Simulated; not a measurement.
## One crystal, many levels of theory: WO3 (P6/mmm)

Aim: the gap of WO3 (P6/mmm) at several levels of theory on one structure, with the time that each takes.

Main program and level: unnamed code; density functionals, hybrids and G0W0, plane waves, PAW.

## Step 1: Starting point

It takes space group P6/mmm (No. 191, hexagonal). The conventional cell has a = 7.298 Å, b = 7.298 Å, c = 3.899 Å, α = 90.00°, β = 90.00°, γ = 120.00°. W has 6 O at 1.89 to 1.95 Å nearest. O has 2 W at 1.95 Å nearest. Nearest to O lie 2 W at 1.89 Å. Farther neighbours and most contacts between anions are not listed.

The cell and positions come from the Crystallography Open Database and are kept as given unless a step says otherwise. Spin-orbit coupling is left out unless a step names it. The default PAW set here is soft_2. Its files were made with PBE.

## Step 2: LDA on the 6×6×6 mesh

Levels along a band path and on the mesh show where this functional puts the band edges.

This step: DFT, LDA, plane waves, PAW.

The input, input.yaml:

```yaml
crystal:
  lattice:
    - [7.298, 0.0, 0.0]
    - [-3.649, 6.3202533968, 0.0]
    - [0.0, 0.0, 3.899]
  atoms:
    - { symbol: W, position: [0.5, 0.0, 0.0] }
    - { symbol: W, position: [0.5, 0.5, 0.0] }
    - { symbol: W, position: [0.0, 0.5, 0.0] }
    - { symbol: O, position: [0.5, 0.0, 0.5] }
    - { symbol: O, position: [0.5, 0.5, 0.5] }
    - { symbol: O, position: [0.0, 0.5, 0.5] }
    - { symbol: O, position: [0.212, 0.424, 0.0] }
    - { symbol: O, position: [0.788, 0.212, 0.0] }
    - { symbol: O, position: [0.576, 0.788, 0.0] }
    - { symbol: O, position: [0.788, 0.576, 0.0] }
    - { symbol: O, position: [0.212, 0.788, 0.0] }
    - { symbol: O, position: [0.424, 0.212, 0.0] }
kpoints:
  mp_grid: { grid: [6, 6, 6] }
  band_path:
    path:
      - [[0.0, 0.0, 0.0], [0.5, 0.0, 0.0], [0.33333333, 0.33333333, 0.0], [0.0, 0.0, 0.0], [0.0, 0.0, 0.5], [0.5, 0.0, 0.5], [0.33333333, 0.33333333, 0.5], [0.0, 0.0, 0.5]]
      - [[0.5, 0.0, 0.5], [0.5, 0.0, 0.0]]
      - [[0.33333333, 0.33333333, 0.5], [0.33333333, 0.33333333, 0.0]]
    npoints: 10
hamiltonian:
  xc: lda
scf:
  occupations: { method: fermi_dirac, width: 0.02 }
  n_extra_bands: 8
output:
  eigenvalues: true
```

On the command line:

```console
$ dft run input.yaml --threads 16 --pin off --max-ram 82944MiB --backend cuda --events-out ev --progress --plain --runs-dir out --devices 1 --max-vram 78GiB
```

Numbers of over 12 decimals in the logs are rounded to 6 here.

Output:

```text
scf.n_extra_bands = 8 over 48 filled bands (N_el = 96.0): the run solves 56 bands
GPUs: using 1 of 1 available (devices: 1).
Engine: dft, aarch64-unknown-linux-gnu
Pseudopotentials: kind: paw
Pseudopotential: W, paw, valence charge 14, recommended cutoff 420 eV (normal), W.paw
Pseudopotential: O, paw, valence charge 6, recommended cutoff 420 eV (normal), O.paw
Functional definition: SPW92
  exchange = slater_x
  correlation = pw_c
device memory: the entry about to start is reckoned to put 3.5 GiB on a device that reports 149.6 GiB free (of which the cap on the GPU budget leaves the run 78.0 GiB)
GPU FFT provider: cuFFT
GPU libraries: cuBLAS 13.8.1, cuFFT 12.4.0, cuSOLVER 12.3.2
GPU matrix products: emulated (plane waves: as basis.precision tells), large ones in fixed point in workspaces of 1.00 GiB
Crystal: 12 atoms, lattice volume = 179.842 Å³
Basis set: ecut = 420 eV, 3493 PW (Γ)
Bands: 56, of which v1, the nominal top of the filled ones, is band 48 counted from 1 (47 counted from 0)
Symmetry: 24 space group operations
Space group: P6/mmm (ITA 191), of the structure as read, at distance tolerance 5.6e-5 Å
k-points: 28 of 216
Non-local potential: W, projectors of the file, l = 0: 3, l = 1: 2, l = 2: 2, l = 3: 1
Non-local potential: O, projectors of the file, l = 0: 2, l = 1: 2, l = 2: 1
PAW form: soft (Blöchl's): semilocal exchange-correlation on the pseudo side does not see the compensation charge
PAW frozen core: W, regenerated for the run's functional, and the local potential with it (the file was generated under x = pbe(κ = 0.804, μ = 0.219515), c = pbe(β = 0.066725))
PAW frozen core: O, regenerated for the run's functional, and the local potential with it (the file was generated under x = pbe(κ = 0.804, μ = 0.219515), c = pbe(β = 0.066725))
PAW one-centre angular grid: W, 590 points (default); XC on 64 Gauss nodes
PAW one-centre angular grid: O, 110 points (default); XC on 64 Gauss nodes
Initial density: superposition of atomic densities (neutral atoms: chi_scale 0, normalization atom), corrected by the library's trained network
Initial wavefunctions: pseudopotential atomic-orbital guess
GPU buffer pool allocated for 67500 grid points (all kernels)
GPU transforms: local potential and band sums: pruned to the plane-wave sphere, on 50×50×27
Functional: x = slater, c = lda
SCF iter   1: F=—  HF=-35389.709787 eV  |F-HF|=—  |Δ(HF+E_count)|=         —  Δρ=2.05e-2  dr2=7.61e-1  ethr=1.77e-3  ⟨swp⟩=6.6  Hψ=6024  notcnv=0
preconditioner: auto → Resta (q_TF=auto, 2.457 Å⁻¹)  ε∞=6.7  [insulator: Δε(μ)=0.172 eV  Ē_g=9.801 eV  σ=0.020 eV  W_gap=0.96  n_scr=44 (ndim 8)  ℏωp=23.5 eV  f_vac=0.258  D(μ)=0.04/eV (n_scr^D=0)  ε∞_Penn≈6.7  vacuum switching on, ρ_ref=7.0e-3 e/Å³]
SCF iter   2: F=—  HF=-35389.580640 eV  |F-HF|=—  |Δ(HF+E_count)|=   1.29e-1  Δρ=8.78e-3  dr2=1.11e-1  ethr=7.92e-4  ⟨swp⟩=2.1  Hψ=2820  notcnv=0
SCF iter   3: F=—  HF=-35389.559008 eV  |F-HF|=—  |Δ(HF+E_count)|=   2.16e-2  Δρ=2.29e-3  dr2=5.78e-3  ethr=1.16e-4  ⟨swp⟩=2.1  Hψ=2588  notcnv=0
SCF iter   4: F=—  HF=-35389.558152 eV  |F-HF|=—  |Δ(HF+E_count)|=   8.56e-4  Δρ=9.86e-4  dr2=1.60e-3  ethr=6.02e-6  ⟨swp⟩=2.4  Hψ=2794  notcnv=0
SCF iter   5: F=—  HF=-35389.558106 eV  |F-HF|=—  |Δ(HF+E_count)|=   4.59e-5  Δρ=2.80e-4  dr2=1.59e-4  ethr=1.67e-6  ⟨swp⟩=2.0  Hψ=2324  notcnv=0
SCF iter   6: F=—  HF=-35389.557477 eV  |F-HF|=—  |Δ(HF+E_count)|=   6.29e-4  Δρ=1.29e-4  dr2=4.25e-5  ethr=1.66e-7  ⟨swp⟩=2.0  Hψ=2453  notcnv=0
SCF iter   7: F=—  HF=-35389.557590 eV  |F-HF|=—  |Δ(HF+E_count)|=   1.13e-4  Δρ=5.59e-5  dr2=7.25e-6  ethr=4.43e-8  ⟨swp⟩=1.5  Hψ=1634  notcnv=0
SCF iter   8: F=-35389.557590 eV  HF=-35389.557590 eV  |F-HF|=3.17e-8  |Δ(HF+E_count)|=   4.15e-7  Δρ=5.47e-6  dr2=6.37e-8  ethr=1.04e-10  ⟨swp⟩=2.3  Hψ=4828  notcnv=0
SCF 1 converged in 8 iterations: F = -35389.557590 eV  dr2 = 6.37e-8
[...]
device memory: the entry about to start is reckoned to put 9.6 GiB on a device that reports 149.6 GiB free (of which the cap on the GPU budget leaves the run 78.0 GiB)
NSCF: frozen V_eff on 93 k-points, pencils in batches of 32, up to order 248
SCF converged after 8 iterations
Free energy (F): -35389.557590 eV
Harris-Foulkes:  -35389.557590 eV  (|F-HF|=3.17e-8)
Internal energy: -35389.557590 eV  (E = F + TS)
E sigma→0 (E₀):  -35389.557590 eV
Entropy (-TS):   -0.000000 eV (-0.000 meV/atom)
Fermi energy:    4.897176 eV
--- Per-component energies (eV) ---
  E_band       = -1188.130240
  E_kinetic    = 2897.584816
  E_local      = -10065.970740  (includes V_loc(G=0)·N_el)
  E_nonlocal   = 457.257160
  E_hartree    = 3888.934115
  E_xc         = -1435.003801
  E_vxc        = -1539.134660  (∫ρ·V_xc dr)
  E_paw        = -26248.697110  (= ΣΔE_a)
  E_vpaw       = -715.766387  (= ΣTr[D̂ρ^β])
  E_aug_tail   = 0.022445  (compensation charges beyond the density's cutoff)
  E_ewald      = -4885.406227
  E_core_change = 1.721752  (= ΣΔE_core)
  E_smearing   = -0.000000  (= −TS)
  E_closure    = 0.000000  (closes the sum)
  Σ components = -35389.557590   (vs F -35389.557590, Δ=0.00e0)
--- Band table (eV; the first three rows and the last of 28) ---
  k-point 0: bands = [... 44 lower, 3.5385, 3.6890, 3.7336, 3.7336, 5.1357, 5.2543, 5.2543, 7.0086, ... 4 higher]
  k-point 1: bands = [... 44 lower, 3.3264, 3.5688, 3.5998, 3.5998, 6.2389, 6.3216, 6.3216, 7.0174, ... 4 higher]
  k-point 2: bands = [... 44 lower, 3.3280, 4.2831, 4.3594, 4.3594, 7.0309, 7.0309, 7.6987, 7.7583, ... 4 higher]
  k-point 27: bands = [... 44 lower, 3.7857, 4.3152, 4.4049, 4.4049, 7.0880, 8.5836, 8.5836, 8.6098, ... 4 higher]
```

Run time: 1.6 s. Hardware: 1 × NVIDIA GB200 (shared by 2 runs) with 16 threads of Arm Neoverse V2, shared host; peak memory 1.1 GiB; 2.6 s of CPU time.

This step gave:

| Item | Value |
| --- | --- |
| filled bands | 48 |
| gap | 0.5146 eV |
| valence top at | A |
| conduction bottom at | Γ |
| least direct gap | 1.402 eV |

Over mesh and path the gap is 0.515 eV, from k = (0.000, 0.000, 0.500) to k = Γ. The least direct gap found is 1.402 eV, at k = Γ.

## Step 3: LDA+SOC on the 6×6×6 mesh

This run has two-component orbitals with spin-orbit coupling.

This step: DFT, LDA with spin-orbit coupling, plane waves, PAW.

input.yaml, the sections that differ from step 2:

```yaml
kpoints:
  mp_grid: { grid: [6, 6, 6] }
  band_path:
    path:
      - [0.0, 0.0, 0.0]
      - [0.5, 0.0, 0.0]
      - [0.33333333, 0.33333333, 0.0]
      - [0.0, 0.0, 0.5]
      - [0.5, 0.0, 0.5]
      - [0.33333333, 0.33333333, 0.5]
    npoints: 1
scf:
  occupations: { method: fermi_dirac, width: 0.02 }
  n_extra_bands: 16
magnetization:
  noncollinear: true
  spin_orbit: true
# crystal, hamiltonian, output: as in step 2
```

Output:

```text
[...]
GPUs: using 1 of 1 available (devices: 1).
[...]
non-collinear run that drives no moment, with spin-orbit: no starting moment large enough to seed its density (crystal.atoms[].spin), no starting occupations that ask for one, no magnetisation constraint and no magnetic field, so the semilocal B_xc is pinned to zero
concurrent solve slots: 14 of 16 are kept, ahead of what memory takes: no pass of the eigensolver takes more rounds on 14
[...]
Crystal: 12 atoms, lattice volume = 179.842 Å³
Basis set: ecut = 420 eV, 3493 PW (Γ)
Bands: 112, of which v1, the nominal top of the filled ones, is band 96 counted from 1 (95 counted from 0)
Symmetry: 24 space group operations + 24 with time reversal
[...]
k-points: 28 of 216
Projection manifold: j_resolved (fully-relativistic pseudo-atomic orbitals)
[...]
spin=Noncollinear: Resta preconditioning applied to the charge; magnetization (m_x, m_y, m_z) channels mix plain (no charge-response kernel on spin).
SCF iter   2: F=—  HF=-35461.042628 eV  |F-HF|=—  |Δ(HF+E_count)|=    4.58e0  Δρ=4.21e-2  dr2=2.30e0  dr2_m=0.00e0 (ungated)  ethr=3.10e-3  |M|=0.00e0 ∫|m|=0.00e0 μB  |m|>n=0.0e0 m-floor=0.0e0 τ_xc=0.0e0  β_m=0.36  ⟨swp⟩=2.9  Hψ=2967  notcnv=0  defer=280
[...]
SCF iter   5: F=—  HF=-35460.448675 eV  |F-HF|=—  |Δ(HF+E_count)|=   9.71e-3  Δρ=2.54e-3  dr2=1.77e-2  dr2_m=0.00e0 (ungated)  ethr=7.79e-5  |M|=0.00e0 ∫|m|=0.00e0 μB  |m|>n=0.0e0 m-floor=0.0e0 τ_xc=0.0e0  β_m=0.73  ⟨swp⟩=2.1  Hψ=2649  notcnv=0  defer=270
[...]
SCF 1 converged in 11 iterations: F = -35460.452821 eV  dr2 = 1.26e-8
[...]
SCF converged after 11 iterations
[...]
E_vpaw       = -711.520674  (= ΣTr[D̂ρ^β])
  E_aug_tail   = 0.022508  (compensation charges beyond the density's cutoff)
  E_ewald      = -4885.406227
  E_core_change = 1.751022  (= ΣΔE_core)
  E_smearing   = -0.000000  (= −TS)
  E_closure    = 0.000000  (closes the sum)
  Σ components = -35460.452821   (vs F -35460.452821, Δ=0.00e0)
--- Band table (eV; the first three rows and the last of 28) ---
[...]
```

It took 2.1 s on 1 × NVIDIA GB200 (shared by 2 runs) with 16 threads; peak memory 1.3 GiB.

This step gave:

```
gap                  : 0.4667 eV
valence top at       : A
conduction bottom at : Γ
least direct gap     : 1.332 eV
```

Over mesh and listed points the gap is 0.467 eV, from k = (0.000, 0.000, 0.500) to k = Γ. The least direct gap found is 1.332 eV, at k = Γ. LDA+SOC against LDA: 0.467 − 0.515 = −0.048 eV, with the same mesh, set of files (read in its fully relativistic form for the spin-orbit run) and cutoff, and both edges at the same k points. The spin-orbit run sees mesh and listed points alone, so its gap is an upper bound: the coupling can move an edge off these points, and the change over the zone, its sign included where it is small, is not known.

## Step 4: HSE06 on the 3×3×4 mesh

HSE06 mixes in a quarter of exact exchange at short range.

This step: DFT, HSE06, plane waves, PAW.

Edit input.yaml of step 3 so:

```diff
@@ -19,3 +19,3 @@
 kpoints:
-  mp_grid: { grid: [6, 6, 6] }
+  mp_grid: { grid: [3, 3, 4] }
   band_path:
@@ -30,9 +30,6 @@
 hamiltonian:
-  xc: lda
+  xc: hse06
 scf:
-  occupations: { method: fermi_dirac, width: 0.02 }
-  n_extra_bands: 16
-magnetization:
-  noncollinear: true
-  spin_orbit: true
+  occupations: { method: fixed }
+  n_extra_bands: 8
 output:
```

Output:

```text
[...]
GPUs: using 1 of 1 available (devices: 1).
[...]
davidson cushion auto → on  (no smearing: the cushion is to keep the highest requested band from converging to the state above it; pin scf.eigensolver.cushion to override)
[...]
Crystal: 12 atoms, lattice volume = 179.842 Å³
Basis set: ecut = 420 eV, 3493 PW (Γ)
Bands: 56, of which v1, the nominal top of the filled ones, is band 48 counted from 1 (47 counted from 0)
[...]
E sigma→0 (E₀):  -36263.792489 eV
Fermi energy:    3.929368 eV
[...]
--- Band table (eV; the first three rows and the last of 9) ---
  k-point 0: bands = [... 44 lower, 2.8204, 2.9718, 3.0143, 3.0143, 5.5834, 5.7105, 5.7105, 7.5111, ... 4 higher]
  k-point 1: bands = [... 44 lower, 2.5326, 3.2457, 3.3103, 3.3103, 7.5291, 7.5291, 7.5310, 7.6118, ... 4 higher]
  k-point 2: bands = [... 44 lower, 2.5412, 3.8484, 3.9294, 3.9294, 7.5441, 7.5441, 9.0467, 9.1031, ... 4 higher]
  k-point 8: bands = [... 44 lower, 3.0497, 3.6053, 3.7000, 3.7000, 7.6491, 9.3287, 9.3287, 9.3424, ... 4 higher]
[key lines of the parts left out:]
Free energy (F): -36263.792489 eV
```

The job ended after 7.8 s (1 × NVIDIA GB200 (shared by 2 runs) with 16 threads; peak memory 1.5 GiB; 47 s of CPU time).

This step gave:

```yaml
gap: 1.654 eV
valence_top_at: A
conduction_bottom_at: Γ
least_direct_gap: 2.569 eV
exact_exchange_fraction: 0.25
```

Over mesh and listed points the gap is 1.654 eV, from k = (0.000, 0.000, 0.500) to k = Γ. The least direct gap found is 2.569 eV, at k = Γ. HSE06 against LDA: 1.654 − 0.515 = +1.139 eV. The runs also differ in mesh (6×6×6 and 3×3×4), so how much of this comes from the functional alone is not known.

## Step 5: HSE06+SOC on the 3×3×4 mesh

This step: DFT, HSE06 with spin-orbit coupling, plane waves, PAW.

Edit input.yaml of step 4 so:

```diff
@@ -32,4 +32,7 @@
 scf:
-  occupations: { method: fixed }
-  n_extra_bands: 8
+  occupations: { method: fermi_dirac, width: 0.02 }
+  n_extra_bands: 16
+magnetization:
+  noncollinear: true
+  spin_orbit: true
 output:
```

Output:

```text
[...]
GPUs: using 1 of 1 available (devices: 1).
[...]
Crystal: 12 atoms, lattice volume = 179.842 Å³
Basis set: ecut = 420 eV, 3493 PW (Γ)
Bands: 112, of which v1, the nominal top of the filled ones, is band 96 counted from 1 (95 counted from 0)
Symmetry: 24 space group operations + 24 with time reversal
[...]
k-points: 9 of 36
Projection manifold: j_resolved (fully-relativistic pseudo-atomic orbitals)
[...]
Projection manifold: j_resolved (fully-relativistic pseudo-atomic orbitals)
[...]
hybrid outer 1: dexx = +5.723e-2 eV, tail = 1.74e-4 eV
[...]
SCF 3 converged in 5 iterations: F = -36282.053295 eV  dr2 = 3.47e-8
[...]
E_aug_tail   = 0.021838  (compensation charges beyond the density's cutoff)
  E_ewald      = -4885.406227
  E_core_change = -8.982977  (= ΣΔE_core)
  E_smearing   = -0.000000  (= −TS)
  E_closure    = 0.000000  (closes the sum)
  Σ components = -36282.053295   (vs F -36282.053295, Δ=0.00e0)
--- Band table (eV; the first three rows and the last of 9) ---
[...]
```

It took 21 s on 1 × NVIDIA GB200 (shared by 2 runs) with 16 threads; peak memory 2.9 GiB; 2.4 min of CPU time.

This step gave:

```yaml
gap: 1.610 eV
valence_top_at: A
conduction_bottom_at: Γ
least_direct_gap: 2.495 eV
exact_exchange_fraction: 0.25
```

Over mesh and listed points the gap is 1.610 eV, from k = (0.000, 0.000, 0.500) to k = Γ. The least direct gap found is 2.495 eV, at k = Γ. HSE06+SOC against HSE06: 1.610 − 1.654 = −0.044 eV, with the same mesh, set of files (read in its fully relativistic form for the spin-orbit run) and cutoff, and both edges at the same k points. The spin-orbit run sees mesh and listed points alone, so its gap is an upper bound: the coupling can move an edge off these points, and the change over the zone, its sign included where it is small, is not known.

[end of part 1 of 2]

[Paths, hosts, dates, memory and timing lines, banners, echoed tables and standing remarks are left out of the program output.]

[Logs are printed without paths, hosts, clocks, repeated set-up lines and the standing remarks that a program may print on its own settings, such as how far it seeks lower states.]

[Runs of the session that timed out or met a known fault of the program may be left out.]

[Cells called generated may have been cut or substituted from an entry of the Crystallography Open Database or the Materials Project.]

[Hosts, paths, dates, database ids (printed as entryN), source tags and the programs' standing remarks are cut or masked in the printed files.]

[Where an RPA ε∞ is given, it is that of the G0W0 mesh and is not shown converged in it. Names of k-points follow the symmetry that the program found, which can be lower than the space group named. Band edges on a path are those of the sampled points; other points can move an edge, and change direct to indirect where valleys lie close.]

[Hybrid gaps are those of their k-mesh and are not shown converged in it.]
